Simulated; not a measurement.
# BP: band edges against volume, part 2 of 3

Wanted: the band edges of BP over a range of volumes.

DFT LDA, scalar-relativistic, plane waves, PAW.

So far, gap (eV): step 5 (effective masses, V/V0 1.06) 1.25.

## 6. Another volume, V/V0 1.03

The next volume of the series.

The cell differs from the one that the last finished run ended in (a 3.272 → 3.241 Å, b 3.272 → 3.241 Å, c 3.272 → 3.241 Å).

Input file input.yaml:

```yaml
crystal:
  lattice:
    - [0.0, 2.2914668077, 2.2914668077]
    - [2.2914668077, 0.0, 2.2914668077]
    - [2.2914668077, 2.2914668077, 0.0]
  atoms:
    - { symbol: B, position: [0.0, 0.0, 0.0] }
    - { symbol: P, position: [0.75, 0.75, 0.75] }
kpoints:
  mp_grid: { grid: [10, 10, 10] }
hamiltonian:
  xc: lda
scf:
  occupations: { method: gaussian, width: 0.02 }
output:
  forces: true
  stress: true
  eigenvalues: true
```

The run is started by

```
$ dft run input.yaml --threads 4 --pin off --max-ram 8192MiB --backend cpu --events-out ev --progress --plain --runs-dir out
```

Numbers of over 12 decimals in the logs are rounded to 6 here.

The program printed:

```text
[...]
Crystal: 2 atoms, lattice volume = 24.064 Å³
Basis set: ecut = 420 eV, 459 PW (Γ)
Bands: 8, of which v1, the nominal top of the filled ones, is band 4 counted from 1 (3 counted from 0)
Symmetry: 24 space group operations
[...]
k-points: 47 of 1000 (time reversal used)
[...]
Free energy (F): -876.592944 eV
[...]
Internal energy: -876.592944 eV  (E = F + TS)
E sigma→0 (E₀):  -876.592944 eV
Fermi energy:    9.268929 eV
[...]
--- Stress (GPa, compression-positive) ---
       -9.566297       0.000000      -0.000000
        0.000000      -9.566297       0.000000
       -0.000000       0.000000      -9.566297
  P = ⅓ Tr σ = -9.5663 GPa (-95.663 kbar)
--- Band table (eV; the first three rows and the last of 47) ---
[...]
[key lines of the parts left out:]
SCF converged after 6 iterations
```

The job ended after 0.37 s (4 threads of Arm Neoverse V2, shared host; peak memory 0.26 GiB; 1 s of CPU time).

The run ends at a pressure of -9.57 GPa.

## 7. Band mesh and path, band mesh 18×18×18, V/V0 1.03

input.yaml, the sections that differ from step 6:

```yaml
kpoints:
  mp_grid: { grid: [10, 10, 10] }
  band_path:
    path:
      - [[0.0, 0.0, 0.0], [-0.5, -0.5, 0.0], [-0.375, -0.375, 0.25]]
      - [[-0.375, 0.0, 0.375], [0.0, 0.0, 0.0], [0.0, 0.0, 0.5], [-0.5, -0.25, 0.25], [-0.5, -0.5, 0.0]]
    npoints: 8
scf:
  occupations: { method: gaussian, width: 0.01 }
  n_extra_bands: 8
output:
  eigenvalues: true
  boltztrap: { nscf_kmesh: [18, 18, 18] }
checkpoint:
  read: start.run
  write: ck
  compress: false
  write_wavefunctions: false
  write_every: 100000
# crystal, hamiltonian: as in step 6
```

The program printed:

```text
[...]
Crystal: 2 atoms, lattice volume = 24.064 Å³
Basis set: ecut = 420 eV, 459 PW (Γ)
Bands: 12, of which v1, the nominal top of the filled ones, is band 4 counted from 1 (3 counted from 0)
Symmetry: 24 space group operations
[...]
k-points: 47 of 1000 (time reversal used)
[...]
Fermi energy:    9.269017 eV
[...]
--- Band table (eV; the first three rows and the last of 47) ---
  k-point 0: bands = [-6.4787, 8.6587, 8.6587, 8.6587, 11.9912, 11.9912, 11.9912, 15.5636, ... 4 higher]
  k-point 1: bands = [-6.3032, 7.3873, 8.3728, 8.3728, 12.3832, 12.3848, 12.3848, 16.1048, ... 4 higher]
  k-point 2: bands = [-5.7838, 5.0994, 7.8293, 7.8293, 12.5272, 13.0851, 13.0851, 17.3071, ... 4 higher]
  k-point 46: bands = [-1.5763, 0.7734, 3.2787, 3.4432, 13.1880, 13.8946, 16.6796, 17.0500, ... 4 higher]
[key lines of the parts left out:]
SCF converged after 3 iterations
Free energy (F): -876.592944 eV
```

It took 1.3 s on 4 threads; peak memory 0.27 GiB; 4.5 s of CPU time.

The electronic bands at the labelled points (eV, zero at the Fermi level of the run; v1 is the highest filled band, c1 the lowest empty one):

```csv
point,v3,v2,v1,c1,c2,c3
Γ,-0.61,-0.61,-0.61,2.72,2.72,2.72
halfway,-4.25,-3.26,-3.26,1.16,4.23,6.88
X,-8.95,-4.61,-4.61,0.74,0.96,11.06
halfway,-8.83,-5.53,-4.46,1.00,2.31,10.36
U,-8.54,-6.67,-4.01,1.49,5.23,8.83
jump to K,-8.54,-6.67,-4.01,1.49,5.23,8.83
halfway,-5.42,-4.38,-1.67,3.81,4.36,5.34
Γ,-0.61,-0.61,-0.61,2.72,2.72,2.72
halfway,-5.34,-1.70,-1.70,3.21,4.05,4.05
L,-9.41,-2.32,-2.32,2.98,4.04,4.04
halfway,-8.84,-5.03,-3.64,3.49,4.45,7.43
W,-8.43,-6.13,-5.93,4.62,5.97,6.36
halfway,-8.73,-5.40,-5.34,2.25,2.63,9.31
X,-8.95,-4.61,-4.61,0.74,0.96,11.06
```

The electronic bands as a text plot (rows in eV, shown from -8.6 to 2.7 only):

```
    2.5 |++            +    ++        ++                     +
    2.0 |  ++     +        +                                  +
    1.5 |    +     ++    ++                                   ++
    1.1 |     ++     ++++                                      ++
    0.6 |       ++++++
    0.1 |
   -0.3 |
   -0.8 |**                        ********
   -1.3 |                        **  *  *  *
   -1.8 |  **                   *           ***
   -2.2 |                     **   **    **    *****
   -2.7 |    *              **     **             ***
   -3.2 |     **                 **                 **
   -3.7 |       **         *               *          *
   -4.1 |     **  *      **      **                  * *
   -4.6 |          ******       *                               *
   -5.1 |             *                               * *     **
   -5.5 |       **     *      ***           *          * *  **
   -6.0 |               *   **                            ***
   -6.5 |                **   **                        **
   -7.0 |         *        *                 **
   -7.4 |                   **
   -7.9 |                                      *
   -8.4 |          **     **                           ******
         Γ           X  U|K            Γ         L        W     X
```

The path shows an indirect gap of 1.24 eV (valence top at Γ, conduction bottom between Γ and X). The least direct gap is 3.33 eV.

## 8. Curvature at the band edges, V/V0 1.03

input.yaml, the sections that differ from step 7:

```yaml
kpoints:
  mp_grid: { grid: [10, 10, 10] }
output:
  eigenvalues: true
  eigenstates:
    kpoints:
      - [0.0, 0.409726111, 0.409726111]
      - [0.0, 0.412643697, 0.412643697]
      - [0.002917586, 0.409726111, 0.412643697]
      - [0.002917586, 0.412643697, 0.409726111]
      - [0.002063045, 0.411789156, 0.413852201]
      - [-0.002063045, 0.411789156, 0.409726111]
      - [0.002063045, 0.413852201, 0.411789156]
      - [-0.002063045, 0.409726111, 0.411789156]
      [... 98 more points cut here ...]
# crystal, hamiltonian, scf, checkpoint: as in step 7
```

The program printed:

```text
[...]
Crystal: 2 atoms, lattice volume = 24.064 Å³
Basis set: ecut = 420 eV, 459 PW (Γ)
Bands: 12, of which v1, the nominal top of the filled ones, is band 4 counted from 1 (3 counted from 0)
Symmetry: 24 space group operations
[...]
k-points: 47 of 1000 (time reversal used)
[...]
Fermi energy:    9.269017 eV
[...]
--- Band table (eV; the first three rows and the last of 47) ---
  k-point 0: bands = [-6.4787, 8.6587, 8.6587, 8.6587, 11.9912, 11.9912, 11.9912, 15.5636, ... 4 higher]
  k-point 1: bands = [-6.3032, 7.3873, 8.3728, 8.3728, 12.3832, 12.3848, 12.3848, 16.1048, ... 4 higher]
  k-point 2: bands = [-5.7838, 5.0994, 7.8293, 7.8293, 12.5272, 13.0851, 13.0851, 17.3071, ... 4 higher]
  k-point 46: bands = [-1.5763, 0.7734, 3.2787, 3.4432, 13.1880, 13.8946, 16.6796, 17.0500, ... 4 higher]
[key lines of the parts left out:]
SCF converged after 3 iterations
Free energy (F): -876.592944 eV
```

Elapsed: 0.85 s, on 4 threads; peak memory 0.27 GiB.

Principal masses from central differences at 0.008 and 0.03 1/Å; none where several bands meet, where no mass tensor could be fitted or where the gap at the point is too small for a parabola. Band extrema:

```csv
band,point,k1,k2,k3,valleys in the zone,degeneracy,E - E_VBM (eV),direct gap there (eV),m1 (m_e),m2 (m_e),m3 (m_e),DOS mass of one valley (m_e),conductivity mass (m_e),non-parabolicity (1/eV)
conduction,Γ-X 0.82,0,0.4097,0.4097,6,1,1.218,5.038,0.225,0.225,1.21,0.394,0.309,-
valence,Γ,0,0,0,1,3,0,3.333,-,-,-,-,-,-
```

At V/V0 = 1.03 the gap is 1.22 eV, from Γ to Γ–X at 0.82, against 1.25 eV (Γ to Γ–X at 0.81) at 1.06.

## 9. Another volume, V/V0 0.97

The next volume of the series.

The cell differs from the one that the last finished run ended in (a 3.241 → 3.176 Å, b 3.241 → 3.176 Å, c 3.241 → 3.176 Å).

Input file input.yaml:

```yaml
crystal:
  lattice:
    - [0.0, 2.246079241, 2.246079241]
    - [2.246079241, 0.0, 2.246079241]
    - [2.246079241, 2.246079241, 0.0]
  atoms:
    - { symbol: B, position: [0.0, 0.0, 0.0] }
    - { symbol: P, position: [0.75, 0.75, 0.75] }
kpoints:
  mp_grid: { grid: [10, 10, 10] }
hamiltonian:
  xc: lda
scf:
  occupations: { method: gaussian, width: 0.02 }
output:
  forces: true
  stress: true
  eigenvalues: true
```

The program printed:

```text
[...]
Crystal: 2 atoms, lattice volume = 22.662 Å³
Basis set: ecut = 420 eV, 459 PW (Γ)
Bands: 8, of which v1, the nominal top of the filled ones, is band 4 counted from 1 (3 counted from 0)
Symmetry: 24 space group operations
[...]
k-points: 47 of 1000 (time reversal used)
[...]
Free energy (F): -876.637635 eV
[...]
Internal energy: -876.637635 eV  (E = F + TS)
E sigma→0 (E₀):  -876.637635 eV
Fermi energy:    10.049069 eV
[...]
--- Stress (GPa, compression-positive) ---
       -0.196348       0.000000      -0.000000
        0.000000      -0.196348       0.000000
        0.000000       0.000000      -0.196348
  P = ⅓ Tr σ = -0.1963 GPa (-1.963 kbar)
--- Band table (eV; the first three rows and the last of 47) ---
[...]
[key lines of the parts left out:]
SCF converged after 6 iterations
```

It took 0.36 s on 4 threads; peak memory 0.26 GiB.

The run ends at a pressure of -0.20 GPa.

## 10. Bands over the whole zone, band mesh 18×18×18, V/V0 0.97

input.yaml, the sections that differ from step 9:

```yaml
kpoints:
  mp_grid: { grid: [10, 10, 10] }
  band_path:
    path:
      - [[0.0, 0.0, 0.0], [-0.5, -0.5, 0.0], [-0.375, -0.375, 0.25]]
      - [[-0.375, 0.0, 0.375], [0.0, 0.0, 0.0], [0.0, 0.0, 0.5], [-0.5, -0.25, 0.25], [-0.5, -0.5, 0.0]]
    npoints: 8
scf:
  occupations: { method: gaussian, width: 0.01 }
  n_extra_bands: 8
output:
  eigenvalues: true
  boltztrap: { nscf_kmesh: [18, 18, 18] }
checkpoint:
  read: start.run
  write: ck
  compress: false
  write_wavefunctions: false
  write_every: 100000
# crystal, hamiltonian: as in step 9
```

The program printed:

```text
[...]
Crystal: 2 atoms, lattice volume = 22.662 Å³
Basis set: ecut = 420 eV, 459 PW (Γ)
Bands: 12, of which v1, the nominal top of the filled ones, is band 4 counted from 1 (3 counted from 0)
Symmetry: 24 space group operations
[...]
k-points: 47 of 1000 (time reversal used)
[...]
Fermi energy:    10.049138 eV
[...]
--- Band table (eV; the first three rows and the last of 47) ---
  k-point 0: bands = [-6.1931, 9.4731, 9.4731, 9.4731, 12.8982, 12.8982, 12.8982, 17.2918, ... 4 higher]
  k-point 1: bands = [-6.0087, 8.1611, 9.1726, 9.1726, 13.3135, 13.3135, 13.3503, 17.7697, ... 4 higher]
  k-point 2: bands = [-5.4622, 5.7851, 8.6040, 8.6040, 13.5992, 14.0365, 14.0365, 18.7930, ... 4 higher]
  k-point 46: bands = [-0.9344, 1.3348, 3.7681, 3.9263, 14.0124, 14.8631, 17.8383, 18.2322, ... 4 higher]
[key lines of the parts left out:]
SCF converged after 3 iterations
Free energy (F): -876.637635 eV
```

Wall time 1.2 s (4 threads); peak memory 0.26 GiB.

## 11. Effective masses, V/V0 0.97

input.yaml, the sections that differ from step 10:

```yaml
kpoints:
  mp_grid: { grid: [10, 10, 10] }
output:
  eigenvalues: true
  eigenstates:
    kpoints:
      - [0.0, 0.415958778, 0.415958778]
      - [0.0, 0.418818575, 0.418818575]
      - [0.002859797, 0.415958778, 0.418818575]
      - [0.002859797, 0.418818575, 0.415958778]
      - [0.002022182, 0.41798096, 0.420003142]
      - [-0.002022182, 0.41798096, 0.415958778]
      - [0.002022182, 0.420003142, 0.41798096]
      - [-0.002022182, 0.415958778, 0.41798096]
      [... 98 more points cut here ...]
# crystal, hamiltonian, scf, checkpoint: as in step 10
```

The program printed:

```text
[...]
Crystal: 2 atoms, lattice volume = 22.662 Å³
Basis set: ecut = 420 eV, 459 PW (Γ)
Bands: 12, of which v1, the nominal top of the filled ones, is band 4 counted from 1 (3 counted from 0)
Symmetry: 24 space group operations
[...]
k-points: 47 of 1000 (time reversal used)
[...]
Fermi energy:    10.049138 eV
[...]
--- Band table (eV; the first three rows and the last of 47) ---
  k-point 0: bands = [-6.1931, 9.4731, 9.4731, 9.4731, 12.8982, 12.8982, 12.8982, 17.2918, ... 4 higher]
  k-point 1: bands = [-6.0087, 8.1611, 9.1726, 9.1726, 13.3135, 13.3135, 13.3503, 17.7697, ... 4 higher]
  k-point 2: bands = [-5.4622, 5.7851, 8.6040, 8.6040, 13.5992, 14.0365, 14.0365, 18.7930, ... 4 higher]
  k-point 46: bands = [-0.9344, 1.3348, 3.7681, 3.9263, 14.0124, 14.8631, 17.8383, 18.2322, ... 4 higher]
[key lines of the parts left out:]
SCF converged after 3 iterations
Free energy (F): -876.637635 eV
```

Wall time 0.84 s (4 threads); peak memory 0.27 GiB; 2.8 s of CPU time.

At V/V0 = 0.97 the gap is 1.15 eV, from Γ to Γ–X at 0.83, against 1.22 eV (Γ to Γ–X at 0.82) at 1.03.

## 12. Another volume, V/V0 0.94

The next volume of the series.

The cell differs from the one that the last finished run ended in (a 3.176 → 3.143 Å, b 3.176 → 3.143 Å, c 3.176 → 3.143 Å).

Input file input.yaml:

```yaml
crystal:
  lattice:
    - [0.0, 2.2226808807, 2.2226808807]
    - [2.2226808807, 0.0, 2.2226808807]
    - [2.2226808807, 2.2226808807, 0.0]
  atoms:
    - { symbol: B, position: [0.0, 0.0, 0.0] }
    - { symbol: P, position: [0.75, 0.75, 0.75] }
kpoints:
  mp_grid: { grid: [10, 10, 10] }
hamiltonian:
  xc: lda
scf:
  occupations: { method: gaussian, width: 0.02 }
output:
  forces: true
  stress: true
  eigenvalues: true
```

The program printed:

```text
[...]
Crystal: 2 atoms, lattice volume = 21.961 Å³
Basis set: ecut = 420 eV, 411 PW (Γ)
Bands: 8, of which v1, the nominal top of the filled ones, is band 4 counted from 1 (3 counted from 0)
Symmetry: 24 space group operations
[...]
k-points: 47 of 1000 (time reversal used)
[...]
Free energy (F): -876.626082 eV
[...]
Internal energy: -876.626082 eV  (E = F + TS)
E sigma→0 (E₀):  -876.626082 eV
Fermi energy:    10.471230 eV
[...]
--- Stress (GPa, compression-positive) ---
        5.631056       0.000000      -0.000000
        0.000000       5.631056       0.000000
       -0.000000       0.000000       5.631056
  P = ⅓ Tr σ = 5.6311 GPa (56.311 kbar)
--- Band table (eV; the first three rows and the last of 47) ---
[...]
[key lines of the parts left out:]
SCF converged after 6 iterations
```

Run time: 0.35 s. Hardware: 4 threads; peak memory 0.26 GiB; 0.98 s of CPU time.

The run ends at a pressure of 5.63 GPa.

## 13. Band mesh and path, band mesh 18×18×18, V/V0 0.94

input.yaml, the sections that differ from step 12:

```yaml
kpoints:
  mp_grid: { grid: [10, 10, 10] }
  band_path:
    path:
      - [[0.0, 0.0, 0.0], [-0.5, -0.5, 0.0], [-0.375, -0.375, 0.25]]
      - [[-0.375, 0.0, 0.375], [0.0, 0.0, 0.0], [0.0, 0.0, 0.5], [-0.5, -0.25, 0.25], [-0.5, -0.5, 0.0]]
    npoints: 8
scf:
  occupations: { method: gaussian, width: 0.01 }
  n_extra_bands: 8
output:
  eigenvalues: true
  boltztrap: { nscf_kmesh: [18, 18, 18] }
checkpoint:
  read: start.run
  write: ck
  compress: false
  write_wavefunctions: false
  write_every: 100000
# crystal, hamiltonian: as in step 12
```

The program printed:

```text
[...]
Crystal: 2 atoms, lattice volume = 21.961 Å³
Basis set: ecut = 420 eV, 411 PW (Γ)
Bands: 12, of which v1, the nominal top of the filled ones, is band 4 counted from 1 (3 counted from 0)
Symmetry: 24 space group operations
[...]
k-points: 47 of 1000 (time reversal used)
[...]
Fermi energy:    10.471319 eV
[...]
--- Band table (eV; the first three rows and the last of 47) ---
  k-point 0: bands = [-6.0371, 9.9142, 9.9142, 9.9142, 13.3932, 13.3932, 13.3932, 18.2245, ... 4 higher]
  k-point 1: bands = [-5.8480, 8.5787, 9.6056, 9.6056, 13.8194, 13.8194, 13.8745, 18.6663, ... 4 higher]
  k-point 2: bands = [-5.2871, 6.1563, 9.0244, 9.0244, 14.1767, 14.5533, 14.5533, 19.5837, ... 4 higher]
  k-point 46: bands = [-0.5858, 1.6412, 4.0345, 4.1884, 14.4551, 15.3854, 18.4617, 18.8719, ... 4 higher]
[key lines of the parts left out:]
SCF converged after 3 iterations
Free energy (F): -876.626082 eV
```

Elapsed: 1.2 s, on 4 threads; peak memory 0.26 GiB; 4.3 s of CPU time.

## 14. Effective masses, V/V0 0.94

input.yaml, the sections that differ from step 13:

```yaml
kpoints:
  mp_grid: { grid: [10, 10, 10] }
output:
  eigenvalues: true
  eigenstates:
    kpoints:
      - [0.0, 0.420022036, 0.420022036]
      - [0.0, 0.422852041, 0.422852041]
      - [0.002830005, 0.420022036, 0.422852041]
      - [0.002830005, 0.422852041, 0.420022036]
      - [0.002001116, 0.422023152, 0.424024268]
      - [-0.002001116, 0.422023152, 0.420022036]
      - [0.002001116, 0.424024268, 0.422023152]
      - [-0.002001116, 0.420022036, 0.422023152]
      [... 98 more points cut here ...]
# crystal, hamiltonian, scf, checkpoint: as in step 13
```

The program printed:

```text
[...]
Crystal: 2 atoms, lattice volume = 21.961 Å³
Basis set: ecut = 420 eV, 411 PW (Γ)
Bands: 12, of which v1, the nominal top of the filled ones, is band 4 counted from 1 (3 counted from 0)
Symmetry: 24 space group operations
[...]
k-points: 47 of 1000 (time reversal used)
[...]
Fermi energy:    10.471319 eV
[...]
--- Band table (eV; the first three rows and the last of 47) ---
  k-point 0: bands = [-6.0371, 9.9142, 9.9142, 9.9142, 13.3932, 13.3932, 13.3932, 18.2245, ... 4 higher]
  k-point 1: bands = [-5.8480, 8.5787, 9.6056, 9.6056, 13.8194, 13.8194, 13.8745, 18.6663, ... 4 higher]
  k-point 2: bands = [-5.2871, 6.1563, 9.0244, 9.0244, 14.1767, 14.5533, 14.5533, 19.5837, ... 4 higher]
  k-point 46: bands = [-0.5858, 1.6412, 4.0345, 4.1884, 14.4551, 15.3854, 18.4617, 18.8719, ... 4 higher]
[key lines of the parts left out:]
SCF converged after 3 iterations
Free energy (F): -876.626082 eV
```

The job ended after 0.83 s (4 threads; peak memory 0.26 GiB).

Principal masses from central differences at 0.008 and 0.03 1/Å; none where several bands meet, where no mass tensor could be fitted or where the gap at the point is too small for a parabola. Band extrema:

```csv
band,point,k1,k2,k3,valleys in the zone,degeneracy,E - E_VBM (eV),direct gap there (eV),m1 (m_e),m2 (m_e),m3 (m_e),DOS mass of one valley (m_e),conductivity mass (m_e),non-parabolicity (1/eV)
conduction,Γ-X 0.84,0,0.42,0.42,6,1,1.105,5.281,0.224,0.224,1.32,0.405,0.309,-
valence,Γ,0,0,0,1,3,0,3.479,-,-,-,-,-,-
```

At V/V0 = 0.94 the gap is 1.11 eV, from Γ to Γ–X at 0.84, against 1.15 eV (Γ to Γ–X at 0.83) at 0.97.

## 15. Another volume, V/V0 0.9

The next volume of the series.

The cell differs from the one that the last finished run ended in (a 3.143 → 3.098 Å, b 3.143 → 3.098 Å, c 3.143 → 3.098 Å).

Input file input.yaml:

```yaml
crystal:
  lattice:
    - [0.0, 2.1906954137, 2.1906954137]
    - [2.1906954137, 0.0, 2.1906954137]
    - [2.1906954137, 2.1906954137, 0.0]
  atoms:
    - { symbol: B, position: [0.0, 0.0, 0.0] }
    - { symbol: P, position: [0.75, 0.75, 0.75] }
kpoints:
  mp_grid: { grid: [10, 10, 10] }
hamiltonian:
  xc: lda
scf:
  occupations: { method: gaussian, width: 0.02 }
output:
  forces: true
  stress: true
  eigenvalues: true
```

The program printed:

```text
[...]
Crystal: 2 atoms, lattice volume = 21.027 Å³
Basis set: ecut = 420 eV, 411 PW (Γ)
Bands: 8, of which v1, the nominal top of the filled ones, is band 4 counted from 1 (3 counted from 0)
Symmetry: 24 space group operations
[...]
k-points: 47 of 1000 (time reversal used)
[...]
Free energy (F): -876.567162 eV
[...]
Internal energy: -876.567162 eV  (E = F + TS)
E sigma→0 (E₀):  -876.567162 eV
Fermi energy:    11.070388 eV
[...]
--- Stress (GPa, compression-positive) ---
       14.873461       0.000000      -0.000000
        0.000000      14.873461       0.000000
       -0.000000       0.000000      14.873461
  P = ⅓ Tr σ = 14.8735 GPa (148.735 kbar)
--- Band table (eV; the first three rows and the last of 47) ---
[...]
[key lines of the parts left out:]
SCF converged after 6 iterations
```

Run time: 0.35 s. Hardware: 4 threads; peak memory 0.26 GiB; 0.97 s of CPU time.

The run ends at a pressure of 14.87 GPa.

(Part 2 of 3 ends here.)

[Launcher and loader lines and one remark on files are left out of these logs.]

[Logs are printed without paths, hosts, clocks, repeated set-up lines and the standing remarks that a program may print on its own settings, such as how far it seeks lower states.]

[Hosts, paths, dates, database ids (printed as entryN), source tags and the programs' standing remarks are cut or masked in the printed files.]
